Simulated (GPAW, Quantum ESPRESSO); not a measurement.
P (Cmce), P K edge of atom 1, with 2 P at 2.22 Å and 1 P at 2.24 Å (distorted pyramidal, site symmetry m). Method: Quantum ESPRESSO XSpectra, LDA, excited-electron core hole (neutral cell), 8-atom cell with 5.5 Å between holes, 6×6×6 k points, dipole transitions, Lorentzian half width 0.3 eV up to 4 eV, rising linearly to 2.5 eV at 25 eV.

```xyz
4
Lattice="1.6582 -5.2420 0.0000 1.6582 5.2420 0.0000 0.0000 0.0000 4.3793" Properties=species:S:1:pos:R:3 pbc="T T T"
P     1.6582    1.0654    1.8363
P     1.6582    4.1766    4.0260
P     1.6582   -1.0654    2.5430
P     1.6582   -4.1766    0.3533
```

Energy from the energy zero of the input (xe0, at the border of filled and empty states); a common scale on which the isotropic spectrum has a mean of 1 over the first 20 eV.

```csv
E (eV),curve 1,curve 2,curve 3
-2.0,0.07,0.08,0.09
-1.4,0.11,0.12,0.14
-0.8,0.20,0.23,0.27
-0.2,0.62,0.70,0.89
0.4,1.64,1.81,2.14
1.0,2.02,2.27,2.54
1.6,1.75,2.21,2.76
2.2,1.49,1.78,1.84
2.8,1.28,1.32,1.29
3.4,0.96,1.07,1.10
4.0,0.89,0.93,1.17
4.6,0.88,0.72,0.77
5.2,0.78,0.75,0.69
5.8,0.86,0.87,0.73
6.4,0.85,0.79,0.73
7.0,0.82,0.75,0.73
7.6,0.81,0.71,0.71
8.2,0.78,0.71,0.73
8.8,0.78,0.76,0.80
9.4,0.82,0.83,0.85
10.0,0.90,0.88,0.86
10.6,0.94,0.88,0.87
11.2,0.92,0.87,0.89
11.8,0.89,0.86,0.89
12.4,0.87,0.86,0.88
13.0,0.84,0.86,0.89
13.6,0.82,0.88,0.90
14.2,0.80,0.90,0.89
14.8,0.79,0.91,0.88
15.4,0.80,0.92,0.89
16.0,0.81,0.90,0.89
16.6,0.82,0.87,0.87
17.2,0.83,0.83,0.86
17.8,0.84,0.80,0.85
18.4,0.83,0.78,0.84
19.0,0.82,0.77,0.83
19.6,0.80,0.76,0.82
20.2,0.77,0.76,0.80
20.8,0.75,0.76,0.79
21.4,0.73,0.76,0.77
22.0,0.71,0.75,0.75
22.6,0.69,0.75,0.73
23.2,0.68,0.74,0.71
23.8,0.66,0.73,0.69
24.4,0.65,0.72,0.68
25.0,0.64,0.71,0.67
25.6,0.63,0.69,0.66
26.2,0.62,0.68,0.65
26.8,0.61,0.66,0.63
27.4,0.61,0.64,0.62
28.0,0.61,0.62,0.62
28.6,0.62,0.61,0.61
29.2,0.63,0.60,0.61
29.8,0.64,0.60,0.61
30.4,0.65,0.61,0.61
31.0,0.66,0.61,0.61
31.6,0.68,0.62,0.61
```

Q: The curves are for the electric vector along different Cartesian axes of the cell as given, averaged over the symmetry-equivalent atoms. Which is which?

Curve 1: along y, main maxima 1.1 eV (2.03), 6.0 eV (0.87) and 10.6 eV (0.94). Curve 2: along z, main maxima 0.9 eV (2.28), 1.9 eV (2.27) and 15.2 eV (0.92). Curve 3: along x, main maxima 1.5 eV (2.81), 3.9 eV (1.19) and 11.5 eV (0.90). A K edge sees empty p states on the absorber. Each direction probes the empty orbitals that point along it. The unit cell's mesh shows no gap over 0.35 eV. That is right for a metallic compound; for a small-gap or correlated insulator it would be the fault of the functional or of the assumed magnetic order, and the hole would be screened too well. The holes are only 5.5 Å apart, so the shape is probably not converged with cell size; no larger cell was run here.

Wall times of the underlying runs (LDA, P, cutoff 40 Ry), on shared hosts:

| program | run | atoms | k-mesh | core hole | hardware | wall time |
| --- | --- | --- | --- | --- | --- | --- |
| Quantum ESPRESSO's pw.x | SCF | 4 | 8×8×6 | – | 4 MPI ranks of Arm Neoverse V1 | 21 s |
| Quantum ESPRESSO's pw.x | SCF | 8 | 5×5×5 | XCH | 4 MPI ranks of Arm Neoverse V1 | 41 s |
| Quantum ESPRESSO's xspectra.x | a stored spectrum broadened anew | 8 | 6×6×6 | XCH | 1 thread of Arm Neoverse V1 | 9 s |

Each time is that of one step. Some steps read the files of earlier runs, which need not all be listed here.

[Banner, clock and machine lines of the logs are left out without a mark of their own.]

[Logs are printed without paths, hosts, clocks, repeated set-up lines and the standing remarks that a program may print on its own settings, such as how far it seeks lower states.]

[Hosts, paths, dates, database ids (printed as entryN), source tags and the programs' standing remarks are cut or masked in the printed files.]

[Lists of maxima count a maximum above −3 eV only where it reaches 4 % of the highest in the window and stands out from its surroundings by 2 % of it (1.5 % where it reaches 55 %); shoulders and weaker maxima are passed over, and of the rest the first, up to two pre-edge ones and the few strongest are named.]

[This study's Quantum ESPRESSO runs used version 7.5.]
